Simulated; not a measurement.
**Magnetic state of CeAl4Si2Ir from several starts**

Does CeAl4Si2Ir prefer parallel or opposed moments?

Main program and level: unnamed code; PBE with U = 6 eV on Ce f; plane-wave spin-polarised DFT, collinear, default PAW files, self-consistent single point.

The experiments to compare with:

For CeIrAl4Si2, tetragonal KCu4S3 type (ground flux-grown single crystals, 3.2 K), “Magnetic structure of the antiferromagnetic Kondo lattice compounds CeRhAl4Si2 and CeIrAl4Si2” (2015, arxiv:1503.06860) gives, by neutron powder diffraction, magnetic Rietveld: moment (ordered moment per Ce) 1.41 ± 0.03 μB.

Report form: the programs' logs are mostly left out.

In doubt: a part-filled 4f shell, where there is one, can sit in one of many states (steps 2, 3, 4), so energies may not be the lowest and differences between runs may mislead; couplings from runs with rigid moments are approximate, which bears on exchange couplings and what follows from them; derivatives with an open 4f shell can jump between states (in some of the runs), which bears on exchange couplings and what follows from them.

**1. Set-up**

Symmetry: P4/mmm, No. 123, tetragonal system. Conventional cell: a = 4.264 Å, b = 4.264 Å, c = 7.915 Å, α = 90.00°, β = 90.00°, γ = 90.00°. Nearest to Ce lie 8 Si at 3.22 Å and 8 Al at 3.37 Å. Nearest to Al lie 2 Ir at 2.52 Å and 2 Si at 2.59 Å and 5 Al at 2.70 to 3.02 Å and 2 Ce at 3.37 Å. Nearest to Si lie 1 Si at 2.27 Å and 4 Al at 2.59 Å and 4 Ce at 3.22 Å. Nearest to Ir lie 8 Al at 2.52 Å. Farther neighbours are not listed.

**2. Order 1, typed as ferro +**

The first start has every moment pointing the same way.

input.yaml reads:

```yaml
crystal:
  lattice:
    - [4.264056, 0.0, 0.0]
    - [0.0, 4.264056, 0.0]
    - [0.0, 0.0, 7.915248]
  atoms:
    - { symbol: Ce, position: [0.0, 0.0, 0.5], spin: 1.0 }
    - { symbol: Al, position: [0.0, 0.5, 0.829395] }
    - { symbol: Al, position: [0.5, 0.0, 0.829395] }
    - { symbol: Al, position: [0.0, 0.5, 0.170605] }
    - { symbol: Al, position: [0.5, 0.0, 0.170605] }
    - { symbol: Si, position: [0.5, 0.5, 0.643508] }
    - { symbol: Si, position: [0.5, 0.5, 0.356492] }
    - { symbol: Ir, position: [0.0, 0.0, 0.0] }
magnetization:
  spin_polarized: true
kpoints:
  mp_grid: { grid: [10, 10, 6] }
hamiltonian:
  xc: pbe
  hubbard: { sites: [{ species: Ce, l: f, u_eff: 6.0 }] }
scf:
  occupations: { method: fermi_dirac, width: 0.1 }
checkpoint:
  write: ground.run
  compress: false
  write_wavefunctions: false
  write_every: 100000
```

Started as:

```bash
$ dft run input.yaml --threads 4 --pin off --max-ram 8192MiB --backend cpu --events-out ev --progress --plain --runs-dir out
```

The job ended after 72 s (4 threads of Arm Neoverse V1, shared host; peak memory 1.6 GiB; 4.6 min of CPU time).

Site moment by atom:

```
atom  site moment (μB)
 Ce1             0.993
 Al2            -0.001
 Al3            -0.003
 Al4            -0.001
 Al5            -0.003
 Si6            -0.004
 Si7            -0.004
 Ir8            -0.002
```

The run ends ferromagnetic, with moments up to 0.993 μB.

**3. Run 2 (antiferro q=(0,1/2,0) +−)**

Wavevectors q are in fractions of the reciprocal vectors of the first cell as typed.

Now an order with opposed moments, at the same cutoff and smearing.

The shells start from the occupation matrices of the lowest run so far, in the hope that the orders share one orbital state.

This order needs a doubled cell of 16 atoms.

input.yaml reads:

```yaml
crystal:
  lattice:
    - [4.264056, 0.0, 0.0]
    - [0.0, 8.528112, 0.0]
    - [0.0, 0.0, 7.915248]
  atoms:
    - { symbol: Ce, position: [0.0, 0.0, 0.5], spin: 1.0 }
    - { symbol: Ce, position: [0.0, 0.5, 0.5], spin: -1.0 }
    - { symbol: Al, position: [0.0, 0.25, 0.829395] }
    - { symbol: Al, position: [0.0, 0.75, 0.829395] }
    - { symbol: Al, position: [0.5, 0.0, 0.829395] }
    - { symbol: Al, position: [0.5, 0.5, 0.829395] }
    - { symbol: Al, position: [0.0, 0.25, 0.170605] }
    - { symbol: Al, position: [0.0, 0.75, 0.170605] }
    - { symbol: Al, position: [0.5, 0.0, 0.170605] }
    - { symbol: Al, position: [0.5, 0.5, 0.170605] }
    - { symbol: Si, position: [0.5, 0.25, 0.643508] }
    - { symbol: Si, position: [0.5, 0.75, 0.643508] }
    - { symbol: Si, position: [0.5, 0.25, 0.356492] }
    - { symbol: Si, position: [0.5, 0.75, 0.356492] }
    - { symbol: Ir, position: [0.0, 0.0, 0.0] }
    - { symbol: Ir, position: [0.0, 0.5, 0.0] }
magnetization:
  spin_polarized: true
kpoints:
  mp_grid: { grid: [10, 5, 6] }
hamiltonian:
  xc: pbe
  hubbard:
    occupation_matrices:
      a0_more:
        matrix:
          - [0.0111, 0.0, 0.0, 0.0003, 0.0, 0.0, 0.0]
          - [0.0, 0.6295, 0.0, 0.0, 0.0, 0.474, 0.0]
          - [0.0, 0.0, 0.0046, 0.0, 0.0, 0.0, -0.0017]
          - [0.0003, 0.0, 0.0, 0.0088, 0.0, 0.0, 0.0]
          - [0.0, 0.0, 0.0, 0.0, 0.0097, 0.0, 0.0]
          - [0.0, 0.474, 0.0, 0.0, 0.0, 0.3651, 0.0]
          - [0.0, 0.0, -0.0017, 0.0, 0.0, 0.0, 0.0077]
      a0_less:
        matrix:
          - [0.0103, 0.0, 0.0, 0.0, 0.0, 0.0, 0.0]
          - [0.0, 0.0034, 0.0, 0.0, 0.0, 0.0006, 0.0]
          - [0.0, 0.0, 0.004, 0.0, 0.0, 0.0, -0.0014]
          - [0.0, 0.0, 0.0, 0.0074, 0.0, 0.0, 0.0]
          - [0.0, 0.0, 0.0, 0.0, 0.0091, 0.0, 0.0]
          - [0.0, 0.0006, 0.0, 0.0, 0.0, 0.0065, 0.0]
          - [0.0, 0.0, -0.0014, 0.0, 0.0, 0.0, 0.0069]
    sites:
      - { site: 0, l: f, u_eff: 6.0, starting_ns: [{ spin: up, occupation_matrix: a0_more }, { spin: down, occupation_matrix: a0_less }] }
      - { site: 1, l: f, u_eff: 6.0, starting_ns: [{ spin: up, occupation_matrix: a0_less }, { spin: down, occupation_matrix: a0_more }] }
scf:
  occupations: { method: fermi_dirac, width: 0.1 }
  lower_state_search: "off"
checkpoint:
  write: ground.run
  compress: false
  write_wavefunctions: false
  write_every: 100000
```

Run time: 91 s. Hardware: 4 threads; peak memory 2.6 GiB.

Site moment by atom:

| atom | site moment (μB) |
| --- | --- |
| Ce1 | 0.998 |
| Ce2 | -0.998 |
| Al3 | 0.000 |
| Al4 | 0.000 |
| Al5 | -0.002 |
| Al6 | 0.002 |
| Al7 | 0.000 |
| Al8 | 0.000 |
| Al9 | -0.002 |
| Al10 | 0.002 |
| Si11 | 0.000 |
| Si12 | 0.000 |
| Si13 | 0.000 |
| Si14 | 0.000 |
| Ir15 | 0.000 |
| Ir16 | 0.000 |

The run ends antiferromagnetic, with moments up to 0.998 μB.

**4. Start 3: antiferro q=(1/2,1/2,0) +−**

A self-consistent run from these starting moments shows which magnetic state they lead to.

To compare like with like, the orbital state of the lowest run so far is carried over.

The cell is doubled to 16 atoms to hold this order.

This run holds the same structure in another cell (a 4.264 → 8.528 Å, b 8.528 → 6.030 Å, γ 90.0 → 45.0°).

input.yaml, the sections that differ from step 3:

```yaml
crystal:
  lattice:
    - [8.528112, 0.0, 0.0]
    - [4.264056, 4.264056, 0.0]
    - [0.0, 0.0, 7.915248]
  atoms:
    - { symbol: Ce, position: [0.0, 0.0, 0.5], spin: 1.0 }
    - { symbol: Ce, position: [0.5, 0.0, 0.5], spin: -1.0 }
    - { symbol: Al, position: [0.75, 0.5, 0.829395] }
    - { symbol: Al, position: [0.25, 0.5, 0.829395] }
    - { symbol: Al, position: [0.25, 0.0, 0.829395] }
    - { symbol: Al, position: [0.75, 0.0, 0.829395] }
    - { symbol: Al, position: [0.75, 0.5, 0.170605] }
    - { symbol: Al, position: [0.25, 0.5, 0.170605] }
    - { symbol: Al, position: [0.25, 0.0, 0.170605] }
    - { symbol: Al, position: [0.75, 0.0, 0.170605] }
    - { symbol: Si, position: [0.0, 0.5, 0.643508] }
    - { symbol: Si, position: [0.5, 0.5, 0.643508] }
    - { symbol: Si, position: [0.0, 0.5, 0.356492] }
    - { symbol: Si, position: [0.5, 0.5, 0.356492] }
    - { symbol: Ir, position: [0.0, 0.0, 0.0] }
    - { symbol: Ir, position: [0.5, 0.0, 0.0] }
kpoints:
  mp_grid: { grid: [5, 10, 6] }
# magnetization, hamiltonian, scf, checkpoint: as in step 3
```

Elapsed: 96 s, on 4 threads; peak memory 2.7 GiB.

Site moment by atom:

| atom | site moment (μB) |
| --- | --- |
| Ce1 | 0.994 |
| Ce2 | -0.994 |
| Al3 | 0.000 |
| Al4 | 0.000 |
| Al5 | 0.000 |
| Al6 | 0.000 |
| Al7 | 0.000 |
| Al8 | 0.000 |
| Al9 | 0.000 |
| Al10 | 0.000 |
| Si11 | 0.000 |
| Si12 | 0.000 |
| Si13 | 0.000 |
| Si14 | 0.000 |
| Ir15 | -0.001 |
| Ir16 | 0.001 |

The run ends antiferromagnetic, with moments up to 0.994 μB, 0.0802 meV an atom above the first run in free energy.

**5. Ranking**

Lowest of the starts tried; no proof of the ground state. Ranking, by row:

```csv
typed order,final state,order kept,energy over the lowest (meV an atom),energy (meV a magnetic atom),largest moment (μB),net moment (μB a cell),atoms
ferro +,ferromagnetic,yes,0,0,0.993,1,8
"antiferro q=(0,1/2,0) +-",antiferromagnetic,yes,0.036,0.286,0.998,0,16
"antiferro q=(1/2,1/2,0) +-",antiferromagnetic,yes,0.08,0.642,0.994,0,16
```

**6. Against a Heisenberg model**

Couplings from a run on the lowest state (rigid moments), the nearest shells, then any above a tenth of the largest J:

| pair | distance (Å) | mean J (meV) | range within the shell (meV) |
| --- | --- | --- | --- |
| Ce–Ce | 4.26 | 0.0995 | 0.26 |
| Ce–Ce | 6.03 | -0.0439 | 0 |
| Ce–Ce | 7.92 | 0.00923 | 0 |
| Ce–Ce | 8.53 | 0.00350 | 0.031 |
| Ce–Ce | 8.99 | 0.00112 | 0.0050 |
| Ce–Ce | 9.53 | -0.00371 | 0 |

With E = −Σ J e·e over ordered pairs, summed pair by pair out to 9.95 Å, the orders cost (meV a magnetic atom):

```
               typed order  self-consistent  from the couplings
                   ferro +              0.0                 0.0
  antiferro q=(0,1/2,0) +-              0.3                 0.5
antiferro q=(1/2,1/2,0) +-              0.6                 0.8
```

**7. Outcome**

| Quantity | Value |
| --- | --- |
| lowest state found | ferromagnetic (typed ferro +) |
| largest site moment in that state | 0.993 μB |
| net moment a cell in that state | 1 μB |
| next state | antiferromagnetic, 0.286 meV a magnetic atom higher |

In words: Of the runs that finished, the ferromagnetic state from the start «ferro +» lies lowest, with moments up to 0.993 μB, 0.29 meV a magnetic atom below the next, an antiferromagnetic state. The two lowest states lie so close that the mesh, the functional or spin–orbit coupling could swap them. The moments on Ce change by no more than 1 % between the orders, so they keep their size. A coupling run on the lowest state with moments reads a negative rotation (-0.55 meV a cell at q = (-0.50, 0.00, 0.00) of its cell, a point of a coarse mesh), so another order, collinear or not, may lie lower; for orders in the ranking the self-consistent energies outweigh this reading. The couplings rank the orders as the self-consistent runs do; the largest miss is 0.195 meV, on an order at 0.286 meV. These are free energies at a smearing of 0.1 eV; extrapolated to zero width the step to the next state is 0.187 meV a magnetic atom.

Caveats: Only free energies at a smearing of 0.1 eV are compared; with states at the Fermi level the differences shift at zero width. Only 3 distinct collinear end states were compared; further patterns, canted and longer-period orders are not in the ranking. Computed site moments are spin alone, inside a sphere; measured ones hold the orbital part as well. The cell is a computed entry of a database, at its computed volume; whether it is the phase that this substance takes at low temperature was not checked, so the results belong to this structure alone. Compounds of Ce, Sm and Yb can be of mixed valence; a U then imposes a local moment that the real crystal need not have. Open f shells have many stationary orbital fillings and no spin–orbit coupling acts here, so the state need not be the lowest and spin-only moments miss the orbital part.

Computed beside measured:

| quantity | measured | PBE with U = 6 eV on Ce f |
| --- | --- | --- |
| moment (Ce) (μB) | 1.41 | 0.99 (-29.6 %) |

Measured values from arxiv:1503.06860 (2015).

How well it matches: The moment is off by -29.6 %. No cell relaxation is part of this session.

[Logs and program files are shortened in this print: banners, set-up blocks, solver, clock and traceback lines can be left out without a mark of their own.]

[Logs are printed without paths, hosts, clocks, repeated set-up lines and the standing remarks that a program may print on its own settings, such as how far it seeks lower states.]

[Hosts, paths, dates, database ids (printed as entryN), source tags and the programs' standing remarks are cut or masked in the printed files.]

[Where a cell is said to come from a database of computed structures, the database is the Materials Project.]
